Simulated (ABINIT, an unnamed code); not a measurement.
# BaZnBO3F (P-6): G0W0 with ABINIT, start to end, part 3 of 3

Aim: the G0W0 gap of BaZnBO3F (P-6) on LDA, step by step.

ABINIT 10.8.3; LDA and many-body steps on it, plane waves. Known limits of the many-body steps: not at the basis limit; d shell near the gap, gap tends to lie low; no spin-orbit coupling; coarse k mesh.

So far. Step 4 (Empty states on the mesh, 3×3×2 mesh, 201 bands): On this mesh the gap is 3.590 eV. Step 5 (Screening, 3×3×2 mesh, 183 bands, screening to 176.9 eV): Local fields lower ε∞ by 10 %. On a Γ-centred mesh this coarse the value itself is usually too large, while a short band sum pulls it down.

**6. Self-energy, 3×3×2 mesh, 183 bands, screening to 176.9 eV**

The self-energy is evaluated for the states that the input lists, and the levels follow from it, in one-shot runs by the linearised quasiparticle equation.

This step: G0W0 on LDA, plane waves, norm-conserving pseudopotentials.

Contents of run.abi:

```
acell 3*1.0 Angstrom
rprim 
  5.065789999979 0.000000000005 0.000000000000
  -2.532894999994 4.387102830216 0.000000000000
  0.000000000000 0.000000000000 4.279990000000
ntypat 5
znucl 56 30 5 8 9
natom 7
typat 1 2 3 4 4 4 5
xred 
  0.000000000000 0.000000000000 0.000000000000
  0.333333333333 0.666666666667 0.500000000000
  0.666666666667 0.333333333333 0.500000000000
  0.386200000000 0.313000000000 0.500000000000
  0.926800000000 0.613800000000 0.500000000000
  0.687000000000 0.073200000000 0.500000000000
  0.333333333333 0.666666666667 0.000000000000
pp_dirpath "pseudos"
pseudos "Ba.upf, Zn.upf, B.upf, O.upf, F.upf"
ecut 36
ngkpt 3 3 2
nshiftk 1
shiftk 0 0 0
kptopt 1
chksymbreak 0
istwfk *1
occopt 1
irdwfk 1
optdriver 4
nband 183
gwcalctyp 0
ecutsigx 36
symsigma 1
nkptgw 2
kptgw 
  0.3333333333 0.3333333333 0.0000000000
  0.0000000000 0.0000000000 0.0000000000
bdgw 
  28 31
  28 31
ecuteps 6.5
irdscr 1
ppmodel 1
indata_prefix "in"
outdata_prefix "out"
tmpdata_prefix "tmp"
```

On the command line:

```
> OMP_NUM_THREADS=1 mpirun -n 4 abinit run.abi > log
```

Numbers of over 12 decimals in the logs are rounded to 6 here.

The log of the run:

```text
.Version 10.8.3 of ABINIT. v10.8.2 released Aug 2026.

 Symmetries : space group P-6 (#174); Bravais hP (primitive hexag.)
[... echo of the input left out ...]
== DATASET  1 ==================================================================
-   mpi_nproc: 4, omp_nthreads: 1 (-1 if OMP is not activated)

--- !DatasetInfo
iteration_state: {dtset: 1, }
dimensions: {natom: 7, nkpt: 6, mband: 183, nsppol: 1, nspinor: 1, nspden: 1, mpw: 6682, }
cutoff_energies: {ecut:  36.0, pawecutdg:  -1.0, }
electrons: {nelect:   5.80000000E+01, charge:   0.00000000E+00, occopt:   1.00000000E+00, tsmear:   1.00000000E-02, }

 SIGMA: Calculation of the GW corrections

 Based on a program developped by R.W. Godby, V. Olevano, G. Onida, and L. Reining.
 Incorporated in ABINIT by V. Olevano, G.-M. Rignanese, and M. Torrent.
.Using double precision arithmetic ; gwpc =  8

[... cell and pseudopotentials left out ...]
--------------------------------------------------------------------------------

 ==== K-mesh for the wavefunctions ====
 Number of points in the irreducible wedge :     6
[... list of points left out ...]
 Together with  6 symmetry operations and time-reversal symmetry
 yields    18 points in the full Brillouin Zone.

 ==== Q-mesh for screening function ====
 Number of points in the irreducible wedge :     6
[... list of points left out ...]
 Together with  6 symmetry operations and time-reversal symmetry
 yields    18 points in the full Brillouin Zone.

 vcoul_init : cutoff-mode = AUXILIARY_FUNCTION
 q-points for optical limit:   1
     1)      0.000010    0.000020    0.000030
 setmesh: FFT mesh size selected  =    45x   45x   45
          total number of points  =        91125

 Number of electrons calculated from density =   58.0000; Expected =   58.0000
 average of density, n =  0.090357
 r_s =    1.3824
 omega_plasma =   28.9960 [eV]

 === KS Band Gaps ===
  >>>> For spin  1
   Minimum direct gap =   4.1880 [eV], located at k-point      :   0.0000  0.0000  0.0000
   Fundamental gap    =   3.5898 [eV], Top of valence bands at :   0.3333  0.3333  0.0000
                                       Bottom of conduction at :   0.0000  0.0000  0.0000
 SIGMA fundamental parameters:
 PLASMON POLE MODEL  1
 number of plane-waves for SigmaX                 6591
 number of plane-waves for SigmaC and W            525
 number of plane-waves for wavefunctions          6591
 number of bands                                   183
 number of independent spin polarizations            1
 number of spinorial components                      1
 number of k-points in IBZ                           6
 number of q-points in IBZ                           6
 number of symmetry operations                       6
 number of k-points in BZ                           18
 number of q-points in BZ                           18
 number of frequencies for dSigma/dE                 9
 frequency step for dSigma/dE [eV]                0.25
 number of omega for Sigma on real axis              0
 max omega for Sigma on real axis  [eV]           0.00
 zcut for avoiding poles [eV]                     0.10

 EPSILON^-1 parameters (SCR file):
 dimension of the eps^-1 matrix on file            525
 dimension of the eps^-1 matrix used               525
 number of plane-waves for wavefunctions          6591
 number of bands                                   183
 number of q-points in IBZ                           6
 number of frequencies                               2
 number of real frequencies                          1
 number of imag frequencies                          1

 matrix elements of self-energy operator (all in [eV])

 Perturbative Calculation

--- !SelfEnergy_ee
iteration_state: {dtset: 1, }
kpoint     : [   0.333,    0.333,    0.000, ]
spin       : 1
KS_gap     :    4.922
QP_gap     :    7.060
Delta_QP_KS:    2.138
data: !SigmaeeData |
     Band     E0 <VxcDFT>   SigX SigC(E0)      Z dSigC/dE  Sig(E)    E-E0       E
       28   2.445 -20.036 -25.537   4.292   0.800  -0.251 -21.003  -0.966   1.478
       29   3.150 -21.208 -26.908   4.536   0.800  -0.250 -22.139  -0.931   2.219
       30   8.072  -9.004  -4.268  -3.352   0.872  -0.147  -7.797   1.207   9.279
       31   9.334 -15.305  -9.763  -3.320   0.842  -0.188 -13.434   1.871  11.205

--- !SelfEnergy_ee
iteration_state: {dtset: 1, }
kpoint     : [   0.000,    0.000,    0.000, ]
spin       : 1
KS_gap     :    4.188
QP_gap     :    6.469
Delta_QP_KS:    2.281
data: !SigmaeeData |
     Band     E0 <VxcDFT>   SigX SigC(E0)      Z dSigC/dE  Sig(E)    E-E0       E
       28   2.552 -21.988 -27.907   4.625   0.803  -0.245 -23.027  -1.039   1.513
       29   2.552 -21.988 -27.907   4.625   0.803  -0.245 -23.027  -1.039   1.513
       30   6.740 -10.839  -6.266  -3.134   0.863  -0.158  -9.596   1.242   7.982
       31   9.153 -12.244  -6.864  -3.515   0.857  -0.167 -10.647   1.597  10.750

== END DATASET(S) ==============================================================
================================================================================

 -outvars: echo values of variables after computation  --------
           etotal      0.0000000000E+00
            nband         183
             nkpt           6
          spgroup         174
 [... the other variables as echoed above ...]

 Calculation completed.
```

This step gave:

```
G0W0 gap on the points computed              : 5.763 eV
starting gap on the mesh                     : 3.590 eV
k of the valence top                         : 0.3333, 0.3333, 0
k of the conduction bottom                   : 0, 0, 0
Z at the valence top                         : 0.8
Z at the conduction bottom                   : 0.863
least direct G0W0 gap on the computed points : 6.469 eV
```

The gap on the mesh goes from 3.59 eV to 5.76 eV, a correction of +2.17 eV.

Limits: finite bands, cutoff and mesh; d shell near the gap, gap tends to lie low; no spin-orbit coupling; coarse k mesh. v1 is the top filled band, c1 the lowest empty one. Levels before and after the correction, in eV, zero at the valence-band top of each column:

|  | conduction bottom | valence top |
| --- | --- | --- |
| Kohn-Sham | 3.59 | 0.00 |
| G0W0 | 5.76 | 0.00 |

|  | level | energy (eV) |
| --- | --- | --- |
| Kohn-Sham | (0.333 0.333 0) v2 | -0.705 |
| Kohn-Sham | (0.333 0.333 0) v1 | 0.000 |
| Kohn-Sham | (0.333 0.333 0) c1 | 4.922 |
| Kohn-Sham | (0.333 0.333 0) c2 | 6.184 |
| Kohn-Sham | Γ v2-v1 | -0.598 |
| Kohn-Sham | Γ c1 | 3.590 |
| Kohn-Sham | Γ c2 | 6.003 |
| G0W0 | (0.333 0.333 0) v2 | -0.741 |
| G0W0 | (0.333 0.333 0) v1 | 0.000 |
| G0W0 | (0.333 0.333 0) c1 | 7.060 |
| G0W0 | (0.333 0.333 0) c2 | 8.986 |
| G0W0 | Γ v2-v1 | -0.706 |
| G0W0 | Γ c1 | 5.763 |
| G0W0 | Γ c2 | 8.531 |

**8. Results**

```
LDA gap              : 3.59 eV, indirect
G0W0 gap on the mesh : 5.76 eV
GW settings          : 3×3×2 mesh, 183 bands, screening to 176.9 eV, Godby-Needs plasmon pole
known limits         : not at the basis limit; d shell near the gap, gap tends to lie low; no spin-orbit coupling; coarse k mesh
```

In words: G0W0 moves the gap on the mesh from 3.59 eV to 5.76 eV (+2.17 eV), with Z of 0.80 and 0.86 at the edges. Local fields lower the RPA ε∞ on this mesh from 3.23 to 2.92; a Γ-centred mesh this coarse tends to raise both, most where the direct gap is narrow, while a short band sum lowers them. Only 2 of the mesh's irreducible points were corrected, so a valley elsewhere could overtake. Bands and cutoff are finite, so the gap is not at the basis limit. The miss can reach some tenths of an eV and take either sign; the mesh is an error of its own. In the G0W0 run levels were corrected at 2 k points alone, so a gap called «on the mesh» is the least over those, and an edge elsewhere would be missed. The 3×3×2 mesh is coarse for this cell, which bears on the long-range parts of exchange and screening. A d shell, filled or nearly so, lies near the gap. One-shot GW converges very slowly in bands there, not always from below, and on a semilocal start the gap tends to come out low; starts rich in exact exchange can overshoot instead. The many-body steps are scalar-relativistic: spin-orbit coupling is not in them.

[Paths, hosts, dates, memory and timing lines, banners, echoed tables and standing remarks are left out of the program output.]

[Logs are printed without paths, hosts, clocks, repeated set-up lines and the standing remarks that a program may print on its own settings, such as how far it seeks lower states.]

[Runs of the session that timed out or met a known fault of the program may be left out.]

[Hosts, paths, dates, database ids (printed as entryN), source tags and the programs' standing remarks are cut or masked in the printed files.]

[G0W0 gaps are taken among the corrected bands and points alone; a level outside them can change the order at an edge.]

[Where the unnamed code stands beside ABINIT at settings called matched, ABINIT's density can come from a denser mesh and the files from another edition; pairs whose starting gaps differed by over 0.03 eV were left out, so agreement reads better than it is.]
